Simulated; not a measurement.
**Charge state +1 of V_K in K2TiF6 (P-3m1)**

Wanted: the geometry of V_K at charge +1 in K2TiF6 (P-3m1), and the states that it brings. We take a cell of 54 host atoms with 1 K taken out.

Calculated with an electronic-structure code; plane-wave PAW DFT, PBEsol, HSE06 and PBE0 form with 0.429 exact exchange; relaxation and single points of a defect supercell at fixed charge in a uniform background.

In doubt: the hybrid run may have settled on a false gap or state (step 3), so the values of those runs are not to be relied on.

## Step 1: The structure

The cell holds 53 atoms: 11 K, 6 Ti and 36 F. Cell: a = 9.892 Å, b = 9.892 Å, c = 9.271 Å, α = 90.0°, β = 90.0°, γ = 120.0°. It derives from K2TiF6 (space group P-3m1). Nearest the centre at fractional (0.667, 0.667, 0.650): F44 at 2.81 Å, F37 at 2.81 Å, F41 at 2.81 Å, F50 at 2.88 Å, F51 at 2.88 Å, F49 at 2.88 Å, F52 at 2.88 Å, F47 at 2.88 Å. The cell carries charge +1.

Structure file:

```xyz
53
Lattice="8.5671 4.9462 0.0000 -8.5671 4.9462 0.0000 0.0000 0.0000 9.2708" Properties=species:S:1:pos:R:3 pbc="T T T"
K    -5.7114    3.2975    3.2439
K     0.0000    3.2974    3.2439
K     5.7114    3.2975    3.2439
K    -2.8557    1.6487    1.3915
K     2.8557    1.6487    1.3915
K     0.0000    6.5950    1.3915
Ti    0.0000    0.0000    0.0000
Ti   -2.8558    4.9462    0.0000
Ti    2.8558    4.9462    0.0000
F     1.3456    0.7769    3.5904
F    -1.5101    5.7231    3.5904
F     4.2014    5.7231    3.5904
F    -1.3456    0.7769    3.5904
F    -4.2014    5.7231    3.5904
F     1.5101    5.7231    3.5904
F    -2.8558    3.3924    3.5904
F     2.8558    3.3924    3.5904
F     0.0000    8.3386    3.5904
F     0.0000    1.5538    1.0450
F    -2.8558    6.5000    1.0450
F     2.8558    6.5000    1.0450
F    -4.2014    4.1693    1.0450
F     1.5101    4.1693    1.0450
F     7.2215    4.1693    1.0450
F    -7.2215    4.1693    1.0450
F    -1.5101    4.1693    1.0450
F     4.2014    4.1693    1.0450
K    -5.7114    3.2975    7.8794
K     0.0000    3.2974    7.8794
K     5.7114    3.2975    7.8794
K    -2.8557    1.6487    6.0269
K     2.8557    1.6487    6.0269
Ti    0.0000    0.0000    4.6354
Ti   -2.8558    4.9462    4.6354
Ti    2.8558    4.9462    4.6354
F     1.3456    0.7769    8.2258
F    -1.5101    5.7231    8.2258
F     4.2014    5.7231    8.2258
F    -1.3456    0.7769    8.2258
F    -4.2014    5.7231    8.2258
F     1.5101    5.7231    8.2258
F    -2.8558    3.3924    8.2258
F     2.8558    3.3924    8.2258
F     0.0000    8.3386    8.2258
F     0.0000    1.5538    5.6804
F    -2.8558    6.5000    5.6804
F     2.8558    6.5000    5.6804
F    -4.2014    4.1693    5.6804
F     1.5101    4.1693    5.6804
F     7.2215    4.1693    5.6804
F    -7.2215    4.1693    5.6804
F    -1.5101    4.1693    5.6804
F     4.2014    4.1693    5.6804
```

The host's dielectric constants go in as inputs: (2.35, 2.35, 2.30) for the electrons alone, (9.46, 9.46, 10.69) with the ions, computed on the host (DFPT, PBEsol).

The cell's shortest repeat is 9.3 Å.

## Step 2: Geometry, PBEsol

Random displacements of about 0.05 Å break the site symmetry at the start, so that the relaxation can reach a distorted minimum if there is one. Forces are taken at one point at (¼, ¼, ¼). The cell holds 1 electron fewer than the neutral one, with a uniform background that keeps it neutral on the whole.

A first try with fixed occupations did not converge (60 cycles in all, 1.9 s). This run has a Fermi–Dirac width of 0.01 eV.

qp1.relax_smeared/input.yaml reads:

```yaml
crystal:
  lattice:
    - [8.56710569, 4.94622077, 0.0]
    - [-8.56710569, 4.94622077, 0.0]
    - [0.0, 0.0, 4.63540448]
  atoms:
    - { symbol: K, position: [0.0, 0.666667, 0.699813] }
    - { symbol: K, position: [0.333333, 0.333333, 0.699813] }
    - { symbol: K, position: [0.666667, 0.0, 0.699813] }
    - { symbol: K, position: [0.0, 0.333333, 0.300187] }
    - { symbol: K, position: [0.333333, 0.0, 0.300187] }
    - { symbol: K, position: [0.666667, 0.666667, 0.300187] }
    - { symbol: Ti, position: [0.0, 0.0, 0.0] }
    - { symbol: Ti, position: [0.333333, 0.666667, 0.0] }
    - { symbol: Ti, position: [0.666667, 0.333333, 0.0] }
    - { symbol: F, position: [0.157071, 0.0, 0.774554] }
    - { symbol: F, position: [0.490404, 0.666667, 0.774554] }
    - { symbol: F, position: [0.823738, 0.333333, 0.774554] }
    - { symbol: F, position: [0.0, 0.157071, 0.774554] }
    - { symbol: F, position: [0.333333, 0.823738, 0.774554] }
    - { symbol: F, position: [0.666667, 0.490404, 0.774554] }
    - { symbol: F, position: [0.176262, 0.509596, 0.774554] }
    - { symbol: F, position: [0.509596, 0.176262, 0.774554] }
    - { symbol: F, position: [0.842929, 0.842929, 0.774554] }
    - { symbol: F, position: [0.157071, 0.157071, 0.225446] }
    - { symbol: F, position: [0.490404, 0.823738, 0.225446] }
    - { symbol: F, position: [0.823738, 0.490404, 0.225446] }
    - { symbol: F, position: [0.176262, 0.666667, 0.225446] }
    - { symbol: F, position: [0.509596, 0.333333, 0.225446] }
    - { symbol: F, position: [0.842929, 0.0, 0.225446] }
    - { symbol: F, position: [0.0, 0.842929, 0.225446] }
    - { symbol: F, position: [0.333333, 0.509596, 0.225446] }
    - { symbol: F, position: [0.666667, 0.176262, 0.225446] }
  supercell: [1, 1, 2]
  defects: [{ vacancy: 32 }]
total_charge: 1
basis:
  ecutwfc: 420
  xc_grid: 2
hamiltonian:
  xc: pbesol
kpoints:
  mp_grid: { grid: [1, 1, 1], shift: [0.25, 0.25, 0.25] }
scf:
  occupations: { method: fermi_dirac, width: 0.01 }
  max_iter: 60
output:
  forces: true
  charged_corrections:
    epsilon: [2.35, 2.35, 2.3]
    static_epsilon: [9.46, 9.46, 10.69]
    defect_position: [0.666667, 0.666667, 0.650093]
relax:
  f_tol: 0.02
  max_steps: 60
  random_displacement: { amplitude: 0.05, seed: 8946 }
checkpoint:
  write: "../qp1.relax_smeared.run"
  compress: false
  write_wavefunctions: true
  write_every: 100000
```

Launch:

```sh
> dft run input.yaml --threads 32 --pin off --max-ram 84787MiB --backend cuda --events-out ev --progress --plain --runs-dir out --max-vram 78GiB
```

Numbers of over 12 decimals in the logs are rounded to 6 here.

Output:

```text
[... repeated set-up lines and file paths are left out, and long positions are rounded to six places ...]
Engine: dft, aarch64-unknown-linux-gnu
Pseudopotentials: kind: paw
Pseudopotential: K, paw, valence charge 9, recommended cutoff 420 eV (normal), K.paw
Pseudopotential: Ti, paw, valence charge 12, recommended cutoff 420 eV (normal), Ti.paw
Pseudopotential: F, paw, valence charge 7, recommended cutoff 420 eV (normal), F.paw
Functional definition: PBEsol
  exchange = pbesol_x
  correlation = pbesol_c
[...]
Crystal: 53 atoms, lattice volume = 785.697 Å³
Basis set: ecut = 420 eV, 15427 PW (Γ), exchange–correlation on 144×144×128 points (8 copies of the dense FFT grid, shifted against one another)
Bands: 264, of which v1, the nominal top of the filled ones, is band 211 counted from 1 (210 counted from 0)
Symmetry: 1 space group operations
k-points: 1
Non-local potential: K, projectors of the file, l = 0: 3, l = 1: 2, l = 2: 2
Non-local potential: Ti, projectors of the file, l = 0: 3, l = 1: 2, l = 2: 3, l = 3: 1
Non-local potential: F, projectors of the file, l = 0: 2, l = 1: 2, l = 2: 1
PAW form: soft (Blöchl's): semilocal exchange-correlation on the pseudo side does not see the compensation charge
PAW frozen core: K, regenerated for the run's functional, and the local potential with it (the file was generated under x = pbe(κ = 0.804, μ = 0.219515), c = pbe(β = 0.066725))
PAW frozen core: Ti, regenerated for the run's functional, and the local potential with it (the file was generated under x = pbe(κ = 0.804, μ = 0.219515), c = pbe(β = 0.066725))
PAW frozen core: F, regenerated for the run's functional, and the local potential with it (the file was generated under x = pbe(κ = 0.804, μ = 0.219515), c = pbe(β = 0.066725))
PAW one-centre angular grid: K, 110 points (default); XC on 64 Gauss nodes
PAW one-centre angular grid: Ti, 590 points (default); XC on 64 Gauss nodes
PAW one-centre angular grid: F, 110 points (default); XC on 64 Gauss nodes
Initial density: superposition of atomic densities (neutral atoms scaled as one to the charged cell's electrons: chi_scale 0, normalization atom), corrected by the library's trained network
Initial wavefunctions: pseudopotential atomic-orbital guess
[...]
Functional: x = pbesol(κ = 0.804, μ = 0.123457), c = pbesol(β = 0.046)
SCF iter   1: F=—  HF=-60406.069346 eV  |Δ(HF+E_count)|=         —  Δρ=2.89e-2  dr2=8.52e0  Hψ=1009
preconditioner: auto → LDOS  [insulator: Δε(μ)=0.026 eV  Ē_g=15.387 eV  σ=0.010 eV  W_gap=0.58  n_scr=198 (ndim 8)  ℏωp=25.6 eV  f_vac=0.107  D(μ)=72.78/eV (n_scr^D=900)  ε∞_Penn≈3.8  β→1.0]
SCF iter   2: F=—  HF=-60407.277560 eV  |Δ(HF+E_count)|=    1.21e0  Δρ=5.65e-2  dr2=2.44e1  Hψ=746  recentre
SCF iter   3: F=—  HF=-60405.915897 eV  |Δ(HF+E_count)|=    1.36e0  Δρ=2.89e-2  dr2=6.64e0  Hψ=778
[...]
SCF iter  26: F=-60405.277833 eV  HF=-60405.277836 eV  |Δ(HF+E_count)|=   2.37e-6  Δρ=3.47e-5  dr2=7.29e-6  Hψ=688
SCF 1 converged in 26 iterations: F = -60405.277833 eV  dr2 = 7.29e-6
  greatest PAW one-centre occupation: 0.999 electrons in one spin orbital (limit 2), on the Ti atom at site 7 (counted from 0), in its partial waves of l = 0
relax step   1: F+E_penalty+E_count = -60405.27783295 eV  Δ(F+E_penalty+E_count) = +0.000e0 eV  max|allowed force component| = 1.511e0 eV/Å  Δτ_max = 0.0000 Å  (26 SCF iters, dr2 threshold 1.00e-5 eV, accepted)
[... the SCF cycles and remarks between the steps are left out from here to the last step ...]
relax step   2: F+E_penalty+E_count = -60405.73878157 eV  Δ(F+E_penalty+E_count) = -4.609e-1 eV  max|allowed force component| = 7.712e-1 eV/Å  Δτ_max = 0.1932 Å  (23 SCF iters, dr2 threshold 1.00e-4 eV, accepted)
relax step   3: F+E_penalty+E_count = -60405.89447803 eV  Δ(F+E_penalty+E_count) = -1.557e-1 eV  max|allowed force component| = 6.321e-2 eV/Å  Δτ_max = 0.0819 Å  (18 SCF iters, dr2 threshold 3.72e-5 eV, accepted)
relax step   4: F+E_penalty+E_count = -60405.89763857 eV  Δ(F+E_penalty+E_count) = -3.161e-3 eV  max|allowed force component| = 2.868e-2 eV/Å  Δτ_max = 0.0341 Å  (24 SCF iters, accepted)
[...]
SCF iter   1: F=—  HF=-60405.896685 eV  |Δ(HF+E_count)|=         —  Δρ=1.37e-3  dr2=1.63e-2  Hψ=522
[...]
SCF iter   2: F=—  HF=-60405.896086 eV  |Δ(HF+E_count)|=   5.98e-4  Δρ=1.14e-3  dr2=4.51e-3  Hψ=463
SCF iter   3: F=—  HF=-60405.897765 eV  |Δ(HF+E_count)|=   1.68e-3  Δρ=7.26e-4  dr2=4.99e-3  Hψ=308
SCF iter   4: F=—  HF=-60405.899719 eV  |Δ(HF+E_count)|=   1.95e-3  Δρ=5.09e-4  dr2=2.88e-3  Hψ=230
SCF iter   5: F=—  HF=-60405.901560 eV  |Δ(HF+E_count)|=   1.84e-3  Δρ=3.23e-4  dr2=1.11e-3  Hψ=230
[...]
SCF iter  17: F=—  HF=-60405.898479 eV  |Δ(HF+E_count)|=   2.05e-8  Δρ=7.13e-6  dr2=5.51e-7  Hψ=246
SCF iter  18: F=—  HF=-60405.898479 eV  |Δ(HF+E_count)|=   1.82e-8  Δρ=4.23e-6  dr2=1.76e-7  Hψ=231
SCF iter  19: F=-60405.898479 eV  HF=-60405.898479 eV  |Δ(HF+E_count)|=   4.12e-9  Δρ=2.86e-6  dr2=9.26e-8  Hψ=675
SCF 5 converged in 19 iterations: F = -60405.898479 eV  dr2 = 9.26e-8
relax step   5: F+E_penalty+E_count = -60405.89847884 eV  Δ(F+E_penalty+E_count) = -8.403e-4 eV  max|allowed force component| = 4.440e-3 eV/Å  Δτ_max = 0.0116 Å  (19 SCF iters, accepted)
[...]
NSCF: frozen V_eff on 1 k-points
the band table was solved once a step of the walk had ended and its energy, with any forces and stress, was formed, with the checks that follow a solve (1127 applications of the Hamiltonian). They found nothing against the state; [...]
SCF converged after 19 iterations
Free energy (F): -60405.898479 eV
Harris-Foulkes:  -60405.898479 eV  (|F-HF|=8.19e-8)
Internal energy: -60405.856762 eV  (E = F + TS)
E sigma→0 (E₀):  -60405.877620 eV
Entropy (-TS):   -0.041717 eV (-0.787 meV/atom)
Fermi energy:    1.049537 eV
--- Per-component energies (eV) ---
  E_band       = -4137.246037
  E_kinetic    = 11817.635664
  E_local      = -37387.558661  (includes V_loc(G=0)·N_el)
  E_nonlocal   = 2816.060899
  E_hartree    = 14230.290197
  E_xc         = -4874.320309
  E_vxc        = -6172.930033  (∫ρ·V_xc dr)
  E_paw        = -21456.560899  (= ΣΔE_a)
  E_vpaw       = -3671.109696  (= ΣTr[D̂ρ^β])
  E_aug_tail   = 0.072727  (compensation charges beyond the density's cutoff)
  E_ewald      = -25555.027357
  E_core_change = 3.550978  (= ΣΔE_core)
  E_smearing   = -0.041717  (= −TS)
  E_closure    = 0.000000  (closes the sum)
  E_deformation_potential = 12.705262  (in the stress; not in F)
  Σ components = -60405.898479   (vs F -60405.898479, Δ=0.00e0)
--- Forces (eV/Å), atoms counted from 1 ---
  atom   1  K     -0.00083894     0.00209994    -0.00109615
  atom   2  K     -0.00031130    -0.00032948    -0.00014601
  [... 4 atoms left out ...]
  [... 47 more lines of this table ...]
  max |Σ_I F_I| component: 4.84e-5 eV/Å
--- Charged-cell corrections in eV (Makov–Payne, q = +1.000 e, ε = [9.460, 9.460, 10.690]) ---
  F (periodic)     = -60405.898479  (uncorrected; the corrections below are reported, never added to it)
  E_corr1          = +0.226330  (monopole, q²α_M/2ε̄L, of the cell on which ε is isotropic)
  F Makov-Payne    = -60405.672149  (F + E_corr1; no measured alignment; for a localised charge, not one spread in a band: unchecked)
  no potential alignment in this run, which stands beside a crystal: run the host's input off dft write-host-input, and read the two finished runs by dft place-levels (neither reads a slab, a wire or a sheet, whose cell leaves a vacuum)
--- Band table (eV) ---
  k-point 0: bands = ["-53.7592", "-53.7563", "-53.7563", "-53.7439", "-53.7434", "-53.7433", "-30.2647", "-30.2619", "-30.2618", [... rest cut ...]
--- Relaxed structure (5 steps of the walk, 5 accepted, 0 SCFs on fresh bases) ---
  F+E_penalty+E_count = -60405.89847884 eV   max|allowed force component| = 4.440e-3 eV/Å
  atoms:
    - { symbol: K, position: [-0.003711, 0.666298, 0.353403] }
    - { symbol: K, position: [0.335540, 0.336064, 0.352984] }
    [... 4 atoms left out ...]
  [... 47 more lines of this table ...]
```

Wall time 4.5 s (1 × NVIDIA GB200 with 32 threads of Arm Neoverse V2, shared host); peak memory 1.4 GiB; 16 s of CPU time.

Relaxation path:

| step | energy less that of the first step (eV) | largest force component (eV/Å) |
| --- | --- | --- |
| 1 | 0.0000 | 1.5110 |
| 2 | -0.4609 | 0.7712 |
| 3 | -0.6166 | 0.0632 |
| 4 | -0.6198 | 0.0287 |
| 5 | -0.6206 | 0.0044 |

The atoms that moved most (Å, from the sites as typed, ahead of the random displacement, the mean shift of all atoms taken out):

| atom | dx | dy | dz | length |
| --- | --- | --- | --- | --- |
| K29 | 0.000 | 0.207 | -0.134 | 0.247 |
| K28 | -0.179 | -0.103 | -0.132 | 0.245 |
| K30 | 0.178 | -0.103 | -0.133 | 0.245 |
| F49 | 0.051 | -0.081 | -0.036 | 0.102 |
| F52 | -0.052 | -0.081 | -0.034 | 0.102 |
| F50 | -0.043 | 0.083 | -0.034 | 0.100 |
| F51 | 0.042 | 0.083 | -0.032 | 0.098 |
| F18 | 0.000 | 0.073 | -0.064 | 0.097 |

The largest force component ends at 0.0044 eV/Å, within the tolerance of 0.02 eV/Å. The energy fell by 0.62 eV, counted from the randomly displaced start.

Neighbours of the ideal centre at the end:

| atom | distance (Å) |
| --- | --- |
| F44 | 2.893 |
| F41 | 2.895 |
| F37 | 2.900 |
| F47 | 2.966 |
| F51 | 2.967 |
| F50 | 2.973 |
| F46 | 2.977 |
| F49 | 2.978 |
| F52 | 2.984 |

## Step 3: Relaxation, HSE06

A change of functional changes the forces, most of all where a carrier localises, so the structure is relaxed again under HSE06.

The sampling is now the zone centre alone.

qp1.hrelax/input.yaml reads:

```yaml
crystal:
  checkpoint: "../qp1.relax_smeared.run"
  host: checkpoint
total_charge: 1
basis:
  ecutwfc: 420
  xc_grid: 2
hamiltonian:
  xc: hse06
kpoints:
  mp_grid: { grid: [1, 1, 1] }
scf:
  occupations: { method: fermi_dirac, width: 0.01 }
  max_iter: 60
output:
  forces: true
  charged_corrections:
    epsilon: [2.35, 2.35, 2.3]
    static_epsilon: [9.46, 9.46, 10.69]
    defect_position: [0.666667, 0.666667, 0.650093]
relax:
  f_tol: 0.03
  max_steps: 40
  escape_saddle: false
checkpoint:
  read: "../qp1.relax_smeared.run"
  write: "../qp1.hrelax.run"
  compress: false
  write_wavefunctions: true
  write_every: 100000
```

Output:

```text
[...]
Warning: checkpoint.read: hamiltonian.xc differs: saved pbesol, current hse06; the SCF iterates under this deck's functional from the saved state
crystal.checkpoint: the structure is that of <dir>, a `relax` run, at its step 5: its result, under pbesol at a charge of 1 e; 53 atoms read, 0 with a starting moment; this deck's functional is hse06; crystal.structure_sha256 for this input is
exact exchange: scf.exx.singularity resolves to wigner_seitz, which cuts the screened interaction at the faces of the exchange supercell's Wigner-Seitz cell, so that each pair interacts once, at the shortest of its separations (the periodic images that this [...]
[...]
Crystal: 53 atoms, lattice volume = 785.697 Å³
Basis set: ecut = 420 eV, 15427 PW (Γ), exchange–correlation on 144×144×128 points (8 copies of the dense FFT grid, shifted against one another)
Bands: 264, of which v1, the nominal top of the filled ones, is band 211 counted from 1 (210 counted from 0)
Symmetry: 1 space group operations
[...]
k-points: 1
[...]
iter 1 solved again at ethr=2.72e-4 eV; its pass at ethr=1.00e-1 eV (dr2=1.15e0 eV) is discarded
[...]
SCF iter   2: F=—  HF=-61085.181173 eV  |Δ(HF+E_count)|=   4.46e-3  Δρ=1.64e-2  dr2=2.81e0  Hψ=785  recentre
[...]
SCF 1 converged in 44 iterations: F = -61084.921957 eV  dr2 = 5.66e-10
[...]
hybrid outer 1: dexx = +2.213e-1 eV, tail = 5.43e-1 eV
[...]
SCF 4 converged in 18 iterations: F = -61083.260717 eV  dr2 = 5.33e-8
[...]
relax step   1: F+E_penalty+E_count = -61083.26071666 eV  Δ(F+E_penalty+E_count) = +0.000e0 eV  max|allowed force component| = 1.824e-1 eV/Å  Δτ_max = 0.0000 Å  (90 SCF iters, accepted)
[...]
relax step   2: F+E_penalty+E_count = -61083.29863941 eV  Δ(F+E_penalty+E_count) = -3.792e-2 eV  max|allowed force component| = 9.381e-2 eV/Å  Δτ_max = 0.0309 Å  (27 SCF iters, dr2 threshold 2.08e-6 eV, accepted)
relax step   3: F+E_penalty+E_count = -61083.30197103 eV  Δ(F+E_penalty+E_count) = -3.332e-3 eV  max|allowed force component| = 4.076e-2 eV/Å  Δτ_max = 0.0280 Å  (33 SCF iters, accepted)
[...]
relax step   4: F+E_penalty+E_count = -61083.30342434 eV  Δ(F+E_penalty+E_count) = -1.453e-3 eV  max|allowed force component| = 6.377e-3 eV/Å  Δτ_max = 0.0099 Å  (23 SCF iters, accepted)
hybrid SCF converged: 2 outer / 23 inner (+0 warm-up), last move |dexx| = 4.24e-6 eV, tail = 5.87e-8 eV
Stability not checked: this state was not tested for a lower state beside it, because the functional holds exact exchange (a hybrid, or Hartree-Fock), whose exchange loop this test does not read (fock_operator; see scf.lower_state_search)
Free energy (F): -61083.303424 eV
[...]
Internal energy: -61083.303424 eV  (E = F + TS)
E sigma→0 (E₀):  -61083.303424 eV
Entropy (-TS):   -0.000001 eV (-0.000 meV/atom)
Fermi energy:    -0.394918 eV
[...]
--- Forces (eV/Å), atoms counted from 1 ---
  atom   1  K     -0.00093288    -0.00049745     0.00032253
  atom   2  K      0.00007181     0.00089812     0.00040674
  [... 4 atoms left out ...]
  [... 47 more lines of this table ...]
  max |Σ_I F_I| component: 2.38e-3 eV/Å
[...]
--- Band table (eV) ---
[...]
guard bands above this table: 24 of the run's 264 bands. The solve was not asked for them (output.publish_guard_bands: true or output.eigenvalues: true publishes all)
--- Relaxed structure (4 steps of the walk, 4 accepted, 0 SCFs on fresh bases) ---
  F+E_penalty+E_count = -61083.30342434 eV   max|allowed force component| = 6.377e-3 eV/Å
  atoms:
    - { symbol: K, position: [-0.003775, 0.666519, 0.350784] }
    - { symbol: K, position: [0.335579, 0.336201, 0.350776] }
    [... 4 atoms left out ...]
  [... 47 more lines of this table ...]
```

It took 17 s on 1 × NVIDIA GB200 with 32 threads; peak memory 1.5 GiB.

Relaxation path:

| step | energy less that of the first step (eV) | largest force component (eV/Å) |
| --- | --- | --- |
| 1 | 0.0000 | 0.1824 |
| 2 | -0.0379 | 0.0938 |
| 3 | -0.0413 | 0.0408 |
| 4 | -0.0427 | 0.0064 |

The atoms that moved most (Å):

| atom | dx | dy | dz | length |
| --- | --- | --- | --- | --- |
| F17 | -0.020 | 0.001 | 0.025 | 0.032 |
| F13 | -0.008 | -0.024 | 0.020 | 0.032 |
| F16 | 0.018 | 0.002 | 0.025 | 0.031 |
| F10 | 0.005 | -0.023 | 0.018 | 0.029 |
| F14 | 0.009 | 0.010 | 0.024 | 0.027 |
| F52 | 0.017 | 0.021 | -0.002 | 0.027 |
| F49 | -0.015 | 0.021 | 0.000 | 0.026 |
| F24 | 0.002 | -0.009 | -0.023 | 0.025 |

The largest force component ends at 0.0064 eV/Å, within the tolerance of 0.03 eV/Å. The energy fell by 0.04 eV.

Neighbours of the ideal centre at the end:

| atom | distance (Å) |
| --- | --- |
| F44 | 2.890 |
| F41 | 2.891 |
| F37 | 2.897 |
| F51 | 2.945 |
| F47 | 2.946 |
| F50 | 2.950 |
| F49 | 2.952 |
| F46 | 2.957 |
| F52 | 2.958 |

(Continued in part 2 of 2.)

[Logs are printed without paths, hosts, clocks, repeated set-up lines and the standing remarks that a program may print on its own settings, such as how far it seeks lower states.]

[Hosts, paths, dates, database ids (printed as entryN), source tags and the programs' standing remarks are cut or masked in the printed files.]

[A defect's name tells the site on which it was built; relaxed atoms can leave that site.]

[For some hosts the program warned that the k-mesh of the response run may be too coarse for force constants and the static dielectric constant; such warnings are not shown here.]
